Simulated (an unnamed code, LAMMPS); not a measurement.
# Amorphous Cd12Hg24S36 (72 atoms): geometry optimisation

Wanted: the relaxed structure of amorphous Cd12Hg24S36 (72 atoms) and its electronic structure.

Main program and level: unnamed code; Kohn-Sham DFT, PBE, PAW (set soft_2), plane waves.

Report form: the programs' logs are mostly left out.

**1. The starting structure**

The cell holds 72 atoms: 12 Cd, 24 Hg and 36 S. Cell: a = 12.348 Å, b = 12.348 Å, c = 12.348 Å, α = 90.0°, β = 90.0°, γ = 90.0°. 72 atoms (12 Cd, 24 Hg, 36 S) placed at random at 6.45 g/cm³, melted at 2500 K for 10 ps at fixed volume with the Stillinger-Weber II-VI potential (Zhou et al., Phys. Rev. B 88, 085309 (2013)). Quenched from 2500 K to 100 K at 100 K/ps and fixed volume, held 5 ps, then minimised at fixed cell.

What the set-up can't give: The quench rate of 100 K/ps far exceeds what a furnace or splat quench reaches, so expect more defects and frozen-in strain than in a real sample. The starting topology of bonds comes from the classical model. Sampling is at Γ alone, for a cell whose shortest periodic width is 12 Å. Spin–orbit coupling is left out, which matters for the levels of the heavy elements.

**2. Making the structure**

A classical potential makes the cell.

This step: classical MD, Stillinger-Weber II-VI potential (Zhou et al., Phys. Rev. B 88, 085309 (2013)) (LAMMPS 22 Jul 2025 - Update 4).

File in.lmp:

```
# melt-quench of Cd12Hg24S36
units metal
atom_style atomic
boundary p p p
region box block 0 12.3485 0 12.3485 0 12.3485
create_box 3 box
mass 1 112.4140   # Cd
mass 2 200.5920   # Hg
mass 3 32.0600   # S
create_atoms 1 random 12 76850 NULL overlap 2.14 maxtry 2000
create_atoms 2 random 24 76857 NULL overlap 2.14 maxtry 2000
create_atoms 3 random 36 76864 NULL overlap 2.14 maxtry 2000
pair_style sw
pair_coeff * * CdTeZnSeHgS0.sw Cd Hg S
neigh_modify delay 0 every 1 check yes
thermo_style custom step time temp pe press density
thermo_modify norm yes
timestep 0.001
thermo 100
min_style cg
minimize 1e-4 1e-4 200 2000
reset_timestep 0
velocity all create 2500 76851 mom yes dist gaussian
fix lim all nve/limit 0.05
fix lan all langevin 2500 2500 0.1 76852 zero yes
thermo 500
run 1000 post no
unfix lim
unfix lan
thermo 1666
fix md all nvt temp 2500 2500 0.1
run 10000 post no
unfix md
thermo 2400
fix md all nvt temp 2500 100 0.1
run 24000 post no
unfix md
thermo 2500
fix md all nvt temp 100 100 0.1
run 5000 post no
unfix md
thermo 100
min_style cg
minimize 0 1e-3 2000 20000
write_dump all custom glass.dump id type xs ys zs modify sort id
```

Started as:

```console
lmp -in in.lmp -log none -nocite
```

**3. Single point at the start**

The forces at the start show how far the geometry lies from a minimum of this functional.

File input.yaml:

```yaml
crystal:
  lattice:
    - [12.3485, 0.0, 0.0]
    - [0.0, 12.3485, 0.0]
    - [0.0, 0.0, 12.3485]
  atoms:
    - { symbol: Cd, position: [0.95293, 0.02792, 0.09141] }
    - { symbol: Cd, position: [0.7258, 0.09152, 0.69419] }
    - { symbol: Cd, position: [0.23364, 0.39629, 0.70807] }
    - { symbol: Cd, position: [0.70893, 0.85349, 0.9387] }
    - { symbol: Cd, position: [0.2063, 0.09618, 0.88174] }
    - { symbol: Cd, position: [0.21351, 0.73697, 0.54088] }
    - { symbol: Cd, position: [0.3605, 0.56275, 0.16679] }
    - { symbol: Cd, position: [0.83924, 0.55418, 0.68648] }
[... 60 atom lines left out ...]
    - { symbol: S, position: [0.986, 0.21546, 0.18284] }
    - { symbol: S, position: [0.49578, 0.46422, 0.05127] }
    - { symbol: S, position: [0.4936, 0.59597, 0.58136] }
    - { symbol: S, position: [0.75386, 0.24568, 0.09011] }
kpoints:
  mp_grid: { grid: [1, 1, 1] }
hamiltonian:
  xc: pbe
scf:
  occupations: { method: fermi_dirac, width: 0.05 }
output:
  forces: true
  stress: true
  populations: true
  dos:
    method: { smearing: { sigma: 0.08 } }
    de: 0.1
    projected: { site_lists: { Cd: [Cd], Hg: [Hg], S: [S] } }
  eigenvalues: true
```

Started as:

```console
dft run input.yaml --threads 4 --pin off --max-ram 8192MiB --backend cpu --events-out ev --progress --plain --runs-dir out
```

Elapsed: 59 s, on 4 threads of Arm Neoverse V1, shared host; peak memory 3 GiB; 3.6 min of CPU time.

Read from the output:

```
free energy                             : -463045.2810 eV
free energy per atom                    : -6431.1845 eV/atom
SCF cycles                              : 14
pressure                                : -0.4288 GPa
r.m.s. force component                  : 0.428 eV/Å
longest force                           : 1.682 eV/Å
Fermi energy                            : 7.657 eV
levels partly filled by over 2 per cent : 6
spilling of the projection              : 0.007771
```

The r.m.s. force component of 0.43 eV/Å and the pressure of -0.43 GPa set the starting point.

Length of the force by element:

| element | coordination | atoms | mean length of the force (eV/Å) | spread | least | most |
| --- | --- | --- | --- | --- | --- | --- |
| Cd | all | 12 | 0.462 | 0.212 | 0.0756 | 0.834 |
| Hg | all | 24 | 0.615 | 0.232 | 0.206 | 1.04 |
| S | all | 36 | 0.759 | 0.385 | 0.212 | 1.68 |

**4. Cell and atoms relaxed**

The cell is relaxed with the atoms, since the starting lattice needn't suit this functional.

input.yaml, the sections that differ from step 3:

```yaml
output:
  forces: true
relax:
  f_tol: 0.03
  max_steps: 89
  cell: {}
# crystal, kpoints, hamiltonian, scf: as in step 3
```

Wall time 57 min (4 threads); peak memory 3.3 GiB.

The walk was cut short by its limit. What follows describes the steps that were made.

Relaxation path (22 of 89):

| step | energy less that of the first step (eV) | largest force component (eV/Å) | pressure (GPa) | volume (Å³) |
| --- | --- | --- | --- | --- |
| 1 | 0.0000 | 1.3875 | -0.43 | 1882.97 |
| 5 | -9.1599 | 1.1064 | 0.26 | 1921.79 |
| 9 | -13.8600 | 0.4175 | 0.04 | 2026.21 |
| 14 | -16.5609 | 0.3137 | -0.01 | 2079.87 |
| 18 | -17.4680 | 0.1042 | 0.01 | 2138.45 |
| 22 | -17.7203 | 0.3157 | -0.03 | 2171.24 |
| 26 | -17.9315 | 0.4332 | 0.00 | 2167.17 |
| 30 | -18.0699 | 0.0930 | -0.01 | 2169.93 |
| 35 | -18.1767 | 0.1537 | -0.01 | 2164.66 |
| 39 | -18.2425 | 0.0526 | 0.00 | 2175.96 |
| 43 | -18.2738 | 0.0507 | 0.01 | 2181.13 |
| 47 | -18.2897 | 0.0226 | 0.00 | 2183.98 |
| 51 | -18.4225 | 0.0935 | 0.01 | 2219.56 |
| 55 | -18.4745 | 0.1249 | 0.01 | 2214.86 |
| 60 | -18.5798 | 0.0529 | -0.01 | 2205.61 |
| 64 | -18.7198 | 0.1183 | -0.02 | 2203.66 |
| 68 | -18.9203 | 0.3263 | -0.03 | 2197.13 |
| 72 | -18.9733 | 0.0694 | 0.00 | 2185.18 |
| 76 | -19.0229 | 0.1135 | 0.01 | 2165.89 |
| 81 | -19.0420 | 0.1203 | -0.03 | 2175.54 |
| 85 | -19.0916 | 0.1272 | -0.04 | 2176.55 |
| 89 | -19.1571 | 0.0892 | -0.01 | 2172.98 |

Relaxation steps 37, 42, 46, 51, 59, 77, 81, 88 were tried and not accepted.

| cell as run | before | after | change |
| --- | --- | --- | --- |
| a (Å) | 12.348 | 14.056 | +13.8 % |
| b (Å) | 12.348 | 12.231 | -1.0 % |
| c (Å) | 12.348 | 12.813 | +3.8 % |
| α (°) | 90.00 | 86.83 | -3.5 % |
| β (°) | 90.00 | 90.36 | +0.4 % |
| γ (°) | 90.00 | 98.89 | +9.9 % |
| volume (Å³/atom) | 26.15 | 30.18 | +15.4 % |

The atoms that moved most (Å, as changes of fractional coordinates times the final cell):

| atom | dx | dy | dz | length |
| --- | --- | --- | --- | --- |
| S47 | 2.208 | -0.796 | 1.812 | 2.965 |
| S56 | -1.962 | -1.143 | -1.539 | 2.743 |
| Hg25 | -1.424 | -1.654 | -1.443 | 2.617 |
| Hg15 | 1.882 | -0.692 | 1.520 | 2.516 |
| Cd8 | -1.084 | 2.031 | -0.295 | 2.320 |
| Hg16 | -1.331 | -0.737 | -1.722 | 2.298 |
| Hg20 | -0.885 | 0.790 | 1.578 | 1.974 |
| S63 | 1.374 | 0.121 | -1.330 | 1.916 |

The relaxation changed the energy by -266 meV/atom, and atoms moved by 1.3 Å r.m.s., 3.0 Å at most.

**5. Structure statistics after relaxation**

Bonds before and after, by the cutoffs listed below:

| pair | bonds before | bonds after | mean before (Å) | mean after (Å) | spread before (Å) | spread after (Å) |
| --- | --- | --- | --- | --- | --- | --- |
| S-Cd | 46 | 46 | 2.599 | 2.608 | 0.104 | 0.106 |

Density 5.59 g/cm³, 30.18 Å³ an atom.

g(r), total and by pair (bins of 0.2 Å):

| r (Å) | total | S-S | S-Hg | S-Cd | Hg-Hg | Hg-Cd | Cd-Cd |
| --- | --- | --- | --- | --- | --- | --- | --- |
| 2.00 | 0.08 | 0.31 | 0.00 | 0.00 | 0.00 | 0.00 | 0.00 |
| 2.20 | 0.07 | 0.30 | 0.00 | 0.00 | 0.00 | 0.00 | 0.00 |
| 2.40 | 2.36 | 0.00 | 6.28 | 1.64 | 0.00 | 0.00 | 0.00 |
| 2.60 | 2.40 | 0.00 | 2.11 | 9.90 | 0.44 | 0.00 | 0.00 |
| 2.80 | 0.60 | 0.00 | 0.76 | 1.83 | 0.00 | 0.40 | 0.00 |
| 3.00 | 0.37 | 0.00 | 1.01 | 0.23 | 0.00 | 0.00 | 0.00 |
| 3.20 | 0.16 | 0.13 | 0.29 | 0.00 | 0.00 | 0.28 | 0.00 |
| 3.40 | 0.69 | 0.34 | 0.87 | 0.17 | 1.54 | 1.03 | 0.00 |
| 3.60 | 0.75 | 0.31 | 0.47 | 0.47 | 1.85 | 1.85 | 0.89 |
| 3.80 | 1.25 | 1.74 | 0.77 | 0.14 | 2.12 | 2.50 | 0.82 |
| 4.00 | 1.22 | 2.16 | 0.57 | 0.62 | 1.53 | 1.70 | 0.72 |
| 4.20 | 1.42 | 2.19 | 1.19 | 0.34 | 1.21 | 1.52 | 4.07 |
| 4.40 | 1.48 | 2.78 | 1.19 | 0.42 | 0.77 | 1.57 | 2.42 |
| 4.60 | 1.07 | 1.83 | 0.57 | 1.31 | 0.86 | 0.28 | 2.87 |
| 4.80 | 1.07 | 1.46 | 0.95 | 0.44 | 1.18 | 1.43 | 1.06 |
| 5.00 | 0.80 | 0.38 | 1.08 | 0.89 | 0.73 | 1.09 | 0.00 |
| 5.20 | 0.80 | 0.64 | 0.89 | 1.03 | 0.88 | 0.66 | 0.00 |
| 5.40 | 0.99 | 0.55 | 1.06 | 1.73 | 0.93 | 0.93 | 0.00 |
| 5.60 | 0.87 | 0.47 | 1.06 | 1.22 | 0.95 | 0.76 | 0.37 |
| 5.80 | 0.87 | 0.40 | 1.19 | 1.38 | 0.36 | 0.80 | 0.37 |

Bonds by pair of elements; cutoffs follow the first minimum of g(r), held within bounds set by covalent radii, and pairs that aren't listed don't count as bonded:

| pair A-B | cutoff (Å) | bonds | mean length (Å) | spread (Å) | shortest (Å) | B about A | A about B |
| --- | --- | --- | --- | --- | --- | --- | --- |
| S-S | 2.37 | 2 | 2.1 | 0.004 | 2.10 | 0.111 | 0.111 |
| S-Hg | 2.77 | 52 | 2.46 | 0.112 | 2.32 | 1.44 | 2.17 |
| S-Cd | 3.23 | 46 | 2.61 | 0.106 | 2.46 | 1.28 | 3.83 |

The cutoff for S-Hg falls short of the minimum of g(r), so counts run low and odd coordinations can be artefacts.

How many atoms have how many bonded neighbours:

| element | mean | 1 | 2 | 3 | 4 | 5 |
| --- | --- | --- | --- | --- | --- | --- |
| Cd | 3.83 | 0 | 0 | 3 | 8 | 1 |
| Hg | 2.17 | 3 | 15 | 5 | 1 | 0 |
| S | 2.83 | 0 | 9 | 24 | 3 | 0 |

Bond angles, per cent of each kind in bins of 5°:

| angle (°) | S-Cd-S | Cd-S-Hg | S-Hg-S | Hg-S-Hg | Cd-S-Cd |
| --- | --- | --- | --- | --- | --- |
| 70–75 | 1.5 | 0.0 | 0.0 | 0.0 | 0.0 |
| 75–80 | 1.5 | 2.0 | 0.0 | 0.0 | 0.0 |
| 80–85 | 1.5 | 4.0 | 0.0 | 0.0 | 0.0 |
| 85–90 | 3.0 | 8.0 | 0.0 | 4.5 | 5.0 |
| 90–95 | 11.9 | 20.0 | 2.8 | 22.7 | 0.0 |
| 95–100 | 9.0 | 10.0 | 5.6 | 22.7 | 0.0 |
| 100–105 | 11.9 | 16.0 | 5.6 | 9.1 | 5.0 |
| 105–110 | 9.0 | 12.0 | 8.3 | 22.7 | 15.0 |
| 110–115 | 13.4 | 4.0 | 5.6 | 13.6 | 20.0 |
| 115–120 | 17.9 | 14.0 | 8.3 | 0.0 | 35.0 |
| 120–125 | 9.0 | 0.0 | 11.1 | 0.0 | 15.0 |
| 125–130 | 4.5 | 4.0 | 5.6 | 4.5 | 5.0 |
| 130–135 | 3.0 | 2.0 | 0.0 | 0.0 | 0.0 |
| 135–140 | 0.0 | 0.0 | 2.8 | 0.0 | 0.0 |
| 140–145 | 1.5 | 2.0 | 0.0 | 0.0 | 0.0 |
| 145–150 | 0.0 | 0.0 | 2.8 | 0.0 | 0.0 |
| 150–155 | 0.0 | 2.0 | 0.0 | 0.0 | 0.0 |
| 155–160 | 0.0 | 0.0 | 2.8 | 0.0 | 0.0 |
| 160–165 | 0.0 | 0.0 | 0.0 | 0.0 | 0.0 |
| 165–170 | 1.5 | 0.0 | 19.4 | 0.0 | 0.0 |
| 170–175 | 0.0 | 0.0 | 13.9 | 0.0 | 0.0 |
| 175–180 | 0.0 | 0.0 | 5.6 | 0.0 | 0.0 |

Bond angles (no mean is given where the spread exceeds 20°):

| angle | count | mean (°) | spread (°) |
| --- | --- | --- | --- |
| S-Cd-S | 67 | 109 | 15.3 |
| Cd-S-Hg | 50 | 104 | 15.2 |
| S-Hg-S | 36 | - | - |
| Hg-S-Hg | 22 | 102 | 9.3 |
| Cd-S-Cd | 20 | 114 | 8.5 |

Bond length by coordination (bonds to H left out):

| element | coordination | atoms | mean bond length (Å) |
| --- | --- | --- | --- |
| Cd | 3 | 3 | 2.54 |
| Cd | 4 | 8 | 2.62 |
| Cd | 5 | 1 | 2.68 |
| Hg | 1 | 3 | 2.58 |
| Hg | 2 | 15 | 2.38 |
| Hg | 3 | 5 | 2.55 |
| Hg | 4 | 1 | 2.63 |
| S | 2 | 9 | 2.44 |
| S | 3 | 24 | 2.52 |
| S | 4 | 3 | 2.59 |

Rings of the network by King's shortest-path rule, up to 12 atoms, one path for each pair of neighbours; H, halogens, alkali and alkaline-earth atoms are left out, and the last column divides by all other atoms, bonded or not:

| ring size (atoms) | rings | per network atom |
| --- | --- | --- |
| 4 | 1 | 0.014 |
| 5 | 1 | 0.014 |
| 6 | 9 | 0.125 |
| 7 | 2 | 0.028 |
| 8 | 14 | 0.194 |
| 9 | 3 | 0.042 |
| 10 | 10 | 0.139 |
| 11 | 2 | 0.028 |
| 12 | 8 | 0.111 |

For some of the pairs, g(r) has its first main peak near 4.3 Å (S-S), 2.4 Å (S-Hg), 2.6 Å (S-Cd), 3.7 Å (Hg-Hg) and 3.7 Å (Hg-Cd). The S-Cd-S angle averages 109° with a spread of 15°. Rings of 8 atoms are the most common (28 % of those counted); sizes run from 4 to 12, where the search stops.

**6. Single point at the relaxed geometry**

One more single point at the end of the walk gives the fuller output and checks the residual forces.

File input.yaml:

```yaml
crystal:
  lattice:
    - [14.01974, -1.01329, -0.02893]
    - [-1.01329, 12.18372, 0.34587]
    - [-0.02893, 0.34587, 12.8082]
  atoms:
    - { symbol: Cd, position: [0.97195, 0.97154, 0.12674] }
    - { symbol: Cd, position: [0.72945, 0.06073, 0.66567] }
    - { symbol: Cd, position: [0.2122, 0.37387, 0.70837] }
    - { symbol: Cd, position: [0.71502, 0.85306, 0.93102] }
    - { symbol: Cd, position: [0.22365, 0.074, 0.89414] }
    - { symbol: Cd, position: [0.27367, 0.73342, 0.59182] }
    - { symbol: Cd, position: [0.37531, 0.54938, 0.14869] }
    - { symbol: Cd, position: [0.77358, 0.71616, 0.65894] }
[... 60 atom lines left out ...]
    - { symbol: S, position: [0.01812, 0.17075, 0.18852] }
    - { symbol: S, position: [0.50531, 0.46363, 0.052] }
    - { symbol: S, position: [0.4437, 0.67425, 0.5437] }
    - { symbol: S, position: [0.71959, 0.29127, 0.16926] }
kpoints:
  mp_grid: { grid: [1, 1, 1] }
hamiltonian:
  xc: pbe
scf:
  occupations: { method: fermi_dirac, width: 0.05 }
output:
  forces: true
  stress: true
  populations: intrinsic
  dos:
    method: { smearing: { sigma: 0.08 } }
    de: 0.1
    projected: { site_lists: { Cd: [Cd], Hg: [Hg], S: [S] } }
  eigenvalues: true
  write_density: true
  write_potential: true
  volumetric_format: npy
```

It took 56 s on 4 threads; peak memory 3.3 GiB; 3.6 min of CPU time.

The run gave:

```
free energy                                      : -463064.4363 eV
free energy per atom                             : -6431.4505 eV/atom
SCF cycles                                       : 9
pressure                                         : -0.01624 GPa
r.m.s. force component                           : 0.01725 eV/Å
longest force                                    : 0.109 eV/Å
Fermi energy                                     : 6.056 eV
gap (highest filled to lowest empty level) : 1.156 eV
```

Intrinsic-atomic-orbital charges by element:

| element | coordination | atoms | mean charge (e) | spread | least | most |
| --- | --- | --- | --- | --- | --- | --- |
| Cd | all | 12 | 1.19 | 0.0459 | 1.04 | 1.22 |
| Hg | all | 24 | 0.912 | 0.143 | 0.379 | 1.01 |
| S | all | 36 | -1.00 | 0.167 | -1.30 | -0.584 |

[end of part 1 of 2]

[Logs are printed without paths, hosts, clocks, repeated set-up lines and the standing remarks that a program may print on its own settings, such as how far it seeks lower states.]

[Hosts, paths, dates, database ids (printed as entryN), source tags and the programs' standing remarks are cut or masked in the printed files.]
